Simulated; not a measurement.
**Al2O3 (R-3c): Al_i (8-fold void), q = +2**

Aim: the structure, spin and electronic states of Al_i (8-fold void) in Al2O3 (R-3c) with charge +2. The model is a cell of 80 host atoms with 1 Al put in.

Program: an electronic-structure code. Level of theory: plane-wave PAW DFT, PBEsol; relaxation and single points of a defect supercell at fixed charge in a uniform background. Results are calculated unless marked as measured.

### 1. Starting point

The cell holds 81 atoms: 33 Al and 48 O. Cell: a = 10.280 Å, b = 10.280 Å, c = 10.280 Å, α = 55.3°, β = 55.3°, γ = 55.3°. It derives from Al2O3 (space group R-3c). Nearest the centre at fractional (0.495, 0.496, 0.009): Al81 at 0.00 Å, Al63 at 1.93 Å, Al12 at 1.93 Å, O47 at 1.93 Å, O10 at 1.93 Å, O59 at 1.98 Å, O28 at 1.99 Å, O75 at 2.04 Å. The cell carries charge +2.

As a file:

```xyz
81
Lattice="4.7739 2.7562 8.6765 -4.7739 2.7562 8.6765 0.0000 -5.5124 8.6765" Properties=species:S:1:pos:R:3 pbc="T T T"
Al    0.0000    0.0000    8.4326
Al    0.0000    0.0000   11.0896
Al    0.0000    0.0000    1.9252
Al    0.0000    0.0000    4.5822
O     0.9268   -1.3781    5.4228
O     1.6569    0.1136    7.5920
O    -1.6569   -0.1136    5.4228
O     0.7301    1.4917    5.4228
O    -0.7301   -1.4917    7.5920
O    -0.9268    1.3781    7.5920
Al    0.0000   -2.7562   12.7708
Al    0.0000   -2.7562   15.4279
Al    0.0000   -2.7562    6.2634
Al    0.0000   -2.7562    8.9205
O     0.9268   -4.1343    9.7611
O     1.6569   -2.6426   11.9302
O    -1.6569   -2.8698    9.7611
O     0.7301   -1.2645    9.7611
O    -0.7301   -4.2479   11.9302
O    -0.9268   -1.3781   11.9302
Al   -2.3869    1.3781   12.7708
Al   -2.3869    1.3781   15.4279
Al   -2.3869    1.3781    6.2634
Al   -2.3869    1.3781    8.9205
O    -1.4601    0.0000    9.7611
O    -0.7301    1.4917   11.9302
O    -4.0438    1.2645    9.7611
O    -1.6569    2.8698    9.7611
O    -3.1170   -0.1136   11.9302
O    -3.3137    2.7562   11.9302
Al   -2.3869   -1.3781   17.1091
Al   -2.3869   -1.3781   19.7662
Al   -2.3869   -1.3781   10.6017
Al   -2.3869   -1.3781   13.2588
O    -1.4601   -2.7562   14.0994
O    -0.7301   -1.2645   16.2685
O    -4.0438   -1.4917   14.0994
O    -1.6569    0.1136   14.0994
O    -3.1170   -2.8698   16.2685
O    -3.3137    0.0000   16.2685
Al    2.3869    1.3781   12.7708
Al    2.3869    1.3781   15.4279
Al    2.3869    1.3781    6.2634
Al    2.3869    1.3781    8.9205
O     3.3137    0.0000    9.7611
O     4.0438    1.4917   11.9302
O     0.7301    1.2645    9.7611
O     3.1170    2.8698    9.7611
O     1.6569   -0.1136   11.9302
O     1.4601    2.7562   11.9302
Al    2.3869   -1.3781   17.1091
Al    2.3869   -1.3781   19.7662
Al    2.3869   -1.3781   10.6017
Al    2.3869   -1.3781   13.2588
O     3.3137   -2.7562   14.0994
O     4.0438   -1.2645   16.2685
O     0.7301   -1.4917   14.0994
O     3.1170    0.1136   14.0994
O     1.6569   -2.8698   16.2685
O     1.4601    0.0000   16.2685
Al    0.0000    2.7562   17.1091
Al    0.0000    2.7562   19.7662
Al    0.0000    2.7562   10.6017
Al    0.0000    2.7562   13.2588
O     0.9268    1.3781   14.0994
O     1.6569    2.8698   16.2685
O    -1.6569    2.6426   14.0994
O     0.7301    4.2479   14.0994
O    -0.7301    1.2645   16.2685
O    -0.9268    4.1343   16.2685
Al    0.0000    0.0000   21.4474
Al    0.0000    0.0000   24.1045
Al    0.0000    0.0000   14.9400
Al    0.0000    0.0000   17.5970
O     0.9268   -1.3781   18.4376
O     1.6569    0.1136   20.6068
O    -1.6569   -0.1136   18.4376
O     0.7301    1.4917   18.4376
O    -0.7301   -1.4917   20.6068
O    -0.9268    1.3781   20.6068
Al   -0.0052    2.6798    8.6765
```

Known beforehand: the electronic dielectric constant, (3.30, 3.30, 3.26), and the static one, (9.72, 9.72, 11.81), computed on the host (DFPT, PBEsol).

The cell's shortest repeat is 9.5 Å.

Spin is on, and the cell's moment is fixed at 1 μB.

### 2. Relaxing the atoms, PBEsol

Each atom starts 0.05 Å or so off its site in a random direction. Forces are taken at one point at (¼, ¼, ¼). The cell holds 2 electrons fewer than the neutral one, with a uniform background that keeps it neutral on the whole. The electron count is odd, so at least one spin is unpaired; this run locks the moment at 1 μB.

qp2_M1.relax/input.yaml

```yaml
crystal:
  lattice:
    - [2.38693371, 1.37809682, 4.33826903]
    - [-2.38693371, 1.37809682, 4.33826903]
    - [0.0, -2.75619364, 4.33826903]
  atoms:
    - { symbol: Al, position: [0.64792089, 0.64792089, 0.64792089] }
    - { symbol: Al, position: [0.85207911, 0.85207911, 0.85207911] }
    - { symbol: Al, position: [0.14792089, 0.14792089, 0.14792089] }
    - { symbol: Al, position: [0.35207911, 0.35207911, 0.35207911] }
    - { symbol: O, position: [0.44414023, 0.05585977, 0.75] }
    - { symbol: O, position: [0.94414023, 0.25, 0.55585977] }
    - { symbol: O, position: [0.05585977, 0.75, 0.44414023] }
    - { symbol: O, position: [0.75, 0.44414023, 0.05585977] }
    - { symbol: O, position: [0.25, 0.55585977, 0.94414023] }
    - { symbol: O, position: [0.55585977, 0.94414023, 0.25] }
  supercell: [2, 2, 2]
  defects:
    - { interstitial: { symbol: Al, position: [0.494839, 0.495925, 0.009237] } }
total_charge: 2
basis:
  ecutwfc: 420
  xc_grid: 2
hamiltonian:
  xc: pbesol
kpoints:
  mp_grid: { grid: [1, 1, 1], shift: [0.25, 0.25, 0.25] }
magnetization:
  spin_polarized: true
  initial_magnetization: 1
  spin_locking: { lock_magnetization: hard }
scf:
  occupations: { method: fixed }
  max_iter: 60
output:
  forces: true
  charged_corrections: { epsilon: [3.3, 3.3, 3.26], static_epsilon: [9.72, 9.72, 11.81] }
relax:
  f_tol: 0.02
  max_steps: 80
  random_displacement: { amplitude: 0.05, seed: 5295 }
checkpoint:
  write: "../qp2_M1.relax.run"
  compress: false
  write_wavefunctions: true
  write_every: 100000
```

The run is started by

```
$ dft run input.yaml --threads 8 --pin off --max-ram 22609MiB --backend cpu --events-out ev --progress --plain --runs-dir out
```

Numbers of over 12 decimals in the logs are rounded to 6 here.

The log of the run:

```text
[... repeated set-up lines and file paths are left out, and long positions are rounded to six places ...]
Engine: dft, aarch64-unknown-linux-gnu
Pseudopotentials: kind: paw
Pseudopotential: Al, paw, valence charge 3, recommended cutoff 420 eV (normal), Al.paw
Pseudopotential: O, paw, valence charge 6, recommended cutoff 420 eV (normal), O.paw
Functional definition: PBEsol
  exchange = pbesol_x
  correlation = pbesol_c
Crystal: 81 atoms, lattice volume = 684.980 Å³
Basis set: ecut = 420 eV, 13367 PW (Γ), exchange–correlation on 144×144×144 points (8 copies of the dense FFT grid, shifted against one another)
Bands: 274, of which v1, the nominal top of the filled ones, is band 193 counted from 1 (192 counted from 0)
Symmetry: 1 space group operations
k-points: 1
Non-local potential: Al, projectors of the file, l = 0: 2, l = 1: 2, l = 2: 1
Non-local potential: O, projectors of the file, l = 0: 2, l = 1: 2, l = 2: 1
PAW form: soft (Blöchl's): semilocal exchange-correlation on the pseudo side does not see the compensation charge
PAW frozen core: Al, regenerated for the run's functional, and the local potential with it (the file was generated under x = pbe(κ = 0.804, μ = 0.219515), c = pbe(β = 0.066725))
PAW frozen core: O, regenerated for the run's functional, and the local potential with it (the file was generated under x = pbe(κ = 0.804, μ = 0.219515), c = pbe(β = 0.066725))
PAW one-centre angular grid: Al, 110 points (default); XC on 64 Gauss nodes
PAW one-centre angular grid: O, 110 points (default); XC on 64 Gauss nodes
Initial density: superposition of atomic densities (chi_scale 0.1, normalization cell, long waves kept (reshape's long-wave potential 0.22 eV rms))
Starting moments: Σ|m| = 1 μB on 81 of 81 sites
Initial wavefunctions: pseudopotential atomic-orbital guess
Functional: x = pbesol(κ = 0.804, μ = 0.123457), c = pbesol(β = 0.046)
SCF iter   1: F=—  HF=-44395.778509 eV  |F-HF|=—  |Δ(HF+E_count)|=         —  Δρ=6.27e-2 (↑6.25e-2 ↓6.27e-2)  dr2=1.03e2  dr2_m=1.41e-1  M=1.000 μB ∫|m|=1.006 μB  β_m=0.30  ethr=3.10e-3  ⟨swp⟩=5.0  Hψ=1690  notcnv=0  defer=158
preconditioner: auto → Resta (q_TF=auto, 2.478 Å⁻¹)  ε∞=3.3  [insulator: Δε(μ)=1.369 eV  Ē_g=18.371 eV  n_scr=174 (ndim 8)  ℏωp=27.8 eV  f_vac=0.000  ε∞_Penn≈3.3]
spin=Collinear: Resta preconditioning applied to the charge; magnetization (m = ρ↑ − ρ↓) channel mixes plain (no charge-response kernel on spin).
SCF iter   2: F=—  HF=-44371.497995 eV  |F-HF|=—  |Δ(HF+E_count)|=    2.43e1  Δρ=3.01e-2 (↑3.01e-2 ↓3.01e-2)  dr2=2.49e1  dr2_m=7.43e-2  M=1.000 μB ∫|m|=1.014 μB  β_m=0.43  ethr=3.10e-3  ⟨swp⟩=2.0  Hψ=940  notcnv=0  defer=158
SCF iter   3: F=—  HF=-44364.536626 eV  |F-HF|=—  |Δ(HF+E_count)|=    6.96e0  Δρ=1.32e-2 (↑1.32e-2 ↓1.32e-2)  dr2=2.40e0  dr2_m=1.13e-2  M=1.000 μB ∫|m|=1.052 μB  β_m=0.69  ethr=3.10e-3  ⟨swp⟩=2.5  Hψ=819  notcnv=0  defer=159
SCF iter   4: F=—  HF=-44364.060460 eV  |F-HF|=—  |Δ(HF+E_count)|=   4.76e-1  Δρ=1.25e-3 (↑1.25e-3 ↓1.09e-3)  dr2=2.74e-2  dr2_m=2.76e-4  M=1.000 μB ∫|m|=1.052 μB  β_m=0.74  ethr=6.22e-4  ⟨swp⟩=3.0  Hψ=677  notcnv=0  defer=159
SCF iter   5: F=—  HF=-44364.065891 eV  |F-HF|=—  |Δ(HF+E_count)|=   5.43e-3  Δρ=6.75e-4 (↑6.75e-4 ↓5.50e-4)  dr2=7.54e-3  dr2_m=1.83e-4  M=1.000 μB ∫|m|=1.047 μB  β_m=0.68  ethr=7.11e-6  ⟨swp⟩=3.0  Hψ=787  notcnv=0  defer=159
SCF iter   6: F=—  HF=-44364.066172 eV  |F-HF|=—  |Δ(HF+E_count)|=   2.81e-4  Δρ=2.22e-4 (↑2.22e-4 ↓1.94e-4)  dr2=9.02e-4  dr2_m=1.42e-5  M=1.000 μB ∫|m|=1.046 μB  β_m=0.75  ethr=1.96e-6  ⟨swp⟩=2.0  Hψ=935  notcnv=0  defer=159
SCF iter   7: F=—  HF=-44364.066543 eV  |F-HF|=—  |Δ(HF+E_count)|=   3.71e-4  Δρ=1.08e-4 (↑1.08e-4 ↓8.80e-5)  dr2=2.22e-4  dr2_m=3.88e-6  M=1.000 μB ∫|m|=1.046 μB  β_m=0.69  ethr=2.34e-7  ⟨swp⟩=2.0  Hψ=784  notcnv=0  defer=159
SCF iter   8: F=—  HF=-44364.066551 eV  |F-HF|=—  |Δ(HF+E_count)|=   8.48e-6  Δρ=2.78e-5 (↑2.78e-5 ↓2.46e-5)  dr2=1.83e-5  dr2_m=1.71e-7  M=1.000 μB ∫|m|=1.046 μB  β_m=0.73  ethr=5.76e-8  ⟨swp⟩=2.0  Hψ=781  notcnv=0  defer=159
SCF iter   9: F=-44364.066555 eV  HF=-44364.066555 eV  |F-HF|=1.77e-7  |Δ(HF+E_count)|=   4.33e-6  Δρ=8.37e-6 (↑8.37e-6 ↓8.19e-6)  dr2=1.80e-6  dr2_m=2.03e-9  M=1.000 μB ∫|m|=1.046 μB  ethr=2.60e-9  ⟨swp⟩=3.0  Hψ=1230  notcnv=0
SCF 1 converged in 9 iterations: F = -44364.066555 eV  dr2 = 1.80e-6
  greatest PAW one-centre occupation: 0.874 electrons in one spin orbital (limit 2), on the O atom at site 9 (counted from 0), in its partial waves of l = 0
relax step   1: F+E_penalty+E_count = -44364.06655526 eV  Δ(F+E_penalty+E_count) = +0.000e0 eV  max|allowed force component| = 1.499e1 eV/Å  Δτ_max = 0.0000 Å  (9 SCF iters, dr2 threshold 1.00e-5 eV, accepted)
[... the SCF cycles and remarks between the steps are left out from here to the last step ...]
relax step   2: F+E_penalty+E_count = -44369.00205541 eV  Δ(F+E_penalty+E_count) = -4.936e0 eV  max|allowed force component| = 7.302e0 eV/Å  Δτ_max = 0.1894 Å  (6 SCF iters, dr2 threshold 1.00e-4 eV, accepted)
relax step   3: F+E_penalty+E_count = -44371.67206997 eV  Δ(F+E_penalty+E_count) = -2.670e0 eV  max|allowed force component| = 1.279e0 eV/Å  Δτ_max = 0.2000 Å  (6 SCF iters, dr2 threshold 1.00e-4 eV, accepted)
relax step   4: F+E_penalty+E_count = -44371.97334712 eV  Δ(F+E_penalty+E_count) = -3.013e-1 eV  max|allowed force component| = 1.355e-1 eV/Å  Δτ_max = 0.1197 Å  (5 SCF iters, dr2 threshold 1.00e-4 eV, accepted)
relax step   5: F+E_penalty+E_count = -44371.97644156 eV  Δ(F+E_penalty+E_count) = -3.094e-3 eV  max|allowed force component| = 1.451e-2 eV/Å  Δτ_max = 0.0073 Å  (5 SCF iters, dr2 threshold 1.15e-6 eV, accepted)
iter 1 solved again at ethr=8.38e-11 eV; its pass at ethr=3.10e-3 eV (dr2=3.23e-7 eV) is discarded
SCF iter   1: F=—  HF=-44371.976442 eV  |F-HF|=—  |Δ(HF+E_count)|=         —  Δρ=4.07e-6 (↑4.07e-6 ↓3.79e-6)  dr2=3.25e-7  dr2_m=5.65e-10  M=1.000 μB ∫|m|=1.020 μB  β_m=0.30  ethr=8.38e-11  ⟨swp⟩=1.0  Hψ=1246  notcnv=0  defer=157
SCF iter   2: F=-44371.976442 eV  HF=-44371.976442 eV  |F-HF|=3.16e-8  |Δ(HF+E_count)|=   6.40e-8  Δρ=1.74e-6 (↑1.74e-6 ↓1.61e-6)  dr2=6.93e-8  dr2_m=3.18e-10  M=1.000 μB ∫|m|=1.020 μB  ethr=2.60e-11  ⟨swp⟩=2.0  Hψ=1615  notcnv=0
SCF 6 converged in 2 iterations: F = -44371.976442 eV  dr2 = 6.93e-8
relax step   6: F+E_penalty+E_count = -44371.97644171 eV  Δ(F+E_penalty+E_count) = -1.521e-7 eV  max|allowed force component| = 1.457e-2 eV/Å  Δτ_max = 0.0000 Å  (2 SCF iters, accepted)
NSCF: frozen V_eff on 1 k-points
the band table was solved once a step of the walk had ended and its energy, with any forces and stress, was formed, with the checks that follow a solve (2860 applications of the Hamiltonian). They found nothing against the state; [...]
SCF converged after 2 iterations
Magnetization: 1.0000 μB (193.0000 up, 192.0000 down)
Absolute magnetization: 1.0205 μB (∫|ρ↑−ρ↓|, with the PAW one-centre terms)
Spin contamination: 0.0001 ħ² per cell (⟨S²⟩ above its minimum at these occupations)
Per-site moments (μB) at R_I (Å): [(0.00480911, 0.746695), (0.0038994, 0.755867), (0.00324669, 0.759764), [... 78 left out ...]
Free energy (F): -44371.976442 eV
Harris-Foulkes:  -44371.976442 eV  (|F-HF|=3.16e-8)
Internal energy: -44371.976442 eV  (E = F + TS)
E sigma→0 (E₀):  -44371.976442 eV
Fermi energy:    13.892123 (↑ 13.892123, ↓ 7.700117) eV
--- Per-component energies (eV) ---
  E_band       = 532.153523
  E_kinetic    = 9448.620644
  E_local      = -15786.798312  (includes V_loc(G=0)·N_el)
  E_nonlocal   = 2621.408411
  E_hartree    = 5837.712774
  E_xc         = -4877.900010
  E_vxc        = -5559.188571  (∫ρ·V_xc dr)
  E_paw        = -22348.355215  (= ΣΔE_a)
  E_vpaw       = -1867.429170  (= ΣTr[D̂ρ^β])
  E_aug_tail   = 0.120910  (compensation charges beyond the density's cutoff)
  E_ewald      = -19269.111051
  E_core_change = 2.325407  (= ΣΔE_core)
  E_smearing   = -0.000000  (= −TS)
  E_closure    = 0.000000  (closes the sum)
  E_deformation_potential = 37.889077  (in the stress; not in F)
  Σ components = -44371.976442   (vs F -44371.976442, Δ=0.00e0)
--- Forces (eV/Å), atoms counted from 1 ---
  atom   1  Al     0.00288997    -0.00631268    -0.00319394
  atom   2  Al    -0.00601443     0.00015704    -0.00625940
  [... 7 atoms left out ...]
  atom  10  O      0.00183314     0.01063871     0.00017087
  [... 1 atom left out ...]
  atom  12  Al     0.00046275    -0.00148634    -0.01214279
  [... 15 atoms left out ...]
  atom  28  O      0.01457269    -0.00083186     0.00333776
  [... 7 atoms left out ...]
  atom  36  O      0.01035484    -0.00392320    -0.00295175
  [... 10 atoms left out ...]
  atom  47  O     -0.00784658     0.01082595     0.00304078
  [... 11 atoms left out ...]
  atom  59  O     -0.01358016    -0.00622836    -0.00231675
  [... 3 atoms left out ...]
  atom  63  Al    -0.00113447    -0.00252756     0.01289250
  [... 11 atoms left out ...]
  atom  75  O     -0.00565502    -0.01232226     0.00252512
  [... 5 atoms left out ...]
  atom  81  Al    -0.00241652    -0.00145881    -0.00607361
  max |Σ_I F_I| component: 5.63e-5 eV/Å
--- Charged-cell corrections in eV (Makov–Payne, q = +2.000 e, ε = [9.720, 9.720, 11.810]) ---
  F (periodic)     = -44371.976442  (uncorrected; the corrections below are reported, never added to it)
  E_corr1          = +0.909765  (monopole, q²α_M/2ε̄L, of the cell on which ε is isotropic)
  F Makov-Payne    = -44371.066677  (F + E_corr1; no measured alignment; for a localised charge, not one spread in a band: unchecked)
  no potential alignment in this run, which stands beside a crystal: run the host's input off dft write-host-input, and read the two finished runs by dft place-levels (neither reads a slab, a wire or a sheet, whose cell leaves a vacuum)
--- Band table (eV) ---
  k-point 0 ↑: bands = ["-11.6085", "-10.9918", "-10.6238", "-10.4790", [... 266 left out ...] "20.7539", "20.7542", "20.7935", "20.8556"]
  k-point 0 ↓: bands = ["-11.5871", "-10.9751", "-10.6077", "-10.4596", [... 266 left out ...] "20.7926", "20.7928", "20.8293", "20.8923"]
--- Relaxed structure (6 steps of the walk, 6 accepted, 0 SCFs on fresh bases) ---
  F+E_penalty+E_count = -44371.97644171 eV   max|allowed force component| = 1.457e-2 eV/Å
  atoms:
    - { symbol: Al, position: [0.318428, 0.317879, 0.332059] }
    - { symbol: Al, position: [0.424566, 0.426911, 0.428054] }
    [... 7 atoms left out ...]
    - { symbol: O, position: [0.295637, 0.464325, 0.115295] }
    [... 1 atom left out ...]
    - { symbol: Al, position: [0.410788, 0.410739, 0.910345] }
    [... 15 atoms left out ...]
    - { symbol: O, position: [0.384217, 0.704333, 0.035082] }
    [... 7 atoms left out ...]
    - { symbol: O, position: [0.464387, 0.615668, 0.795205] }
    [... 10 atoms left out ...]
    - { symbol: O, position: [0.535558, 0.384134, 0.203948] }
    [... 11 atoms left out ...]
    - { symbol: O, position: [0.615796, 0.295531, 0.963939] }
    [... 3 atoms left out ...]
    - { symbol: Al, position: [0.589189, 0.589133, 0.088718] }
    [... 11 atoms left out ...]
    - { symbol: O, position: [0.704418, 0.535476, 0.883750] }
    [... 5 atoms left out ...]
    - { symbol: Al, position: [0.500030, 0.499902, -0.000460] }
```

Elapsed: 56 s, on 8 threads of Arm Neoverse V2, shared host; peak memory 2.3 GiB; 6.8 min of CPU time.

The steps of the relaxation:

```csv
step,energy less that of the first step (eV),largest force component (eV/Å)
1,0.0000,14.9866
2,-4.9355,7.3022
3,-7.6055,1.2787
4,-7.9068,0.1355
5,-7.9099,0.0145
6,-7.9099,0.0146
```

The atoms that moved most (Å, from the sites as typed, ahead of the random displacement, the mean shift of all atoms taken out):

```csv
atom,dx,dy,dz,length
Al63,0.000,-0.001,0.397,0.397
Al12,0.000,-0.001,-0.396,0.396
Al64,0.000,-0.001,0.201,0.201
Al11,0.000,-0.001,-0.201,0.201
O36,0.007,-0.145,0.007,0.146
O75,-0.121,-0.079,-0.007,0.145
O28,0.128,-0.066,-0.007,0.144
O10,0.121,0.078,0.007,0.144
```

The largest force component ends at 0.0146 eV/Å, within the tolerance of 0.02 eV/Å. The energy fell by 7.91 eV, counted from the randomly displaced start.

Neighbours of Al81 at the end:

```csv
atom,distance (Å)
O36,1.871
O47,1.871
O75,1.871
O59,1.871
O10,1.871
O28,1.871
Al63,2.322
Al12,2.322
```

[end of part 1 of 2]

[Logs are printed without paths, hosts, clocks, repeated set-up lines and the standing remarks that a program may print on its own settings, such as how far it seeks lower states.]

[Hosts, paths, dates, database ids (printed as entryN), source tags and the programs' standing remarks are cut or masked in the printed files.]

[A defect's name tells the site on which it was built; relaxed atoms can leave that site.]

[For some hosts the program warned that the k-mesh of the response run may be too coarse for force constants and the static dielectric constant; such warnings are not shown here.]
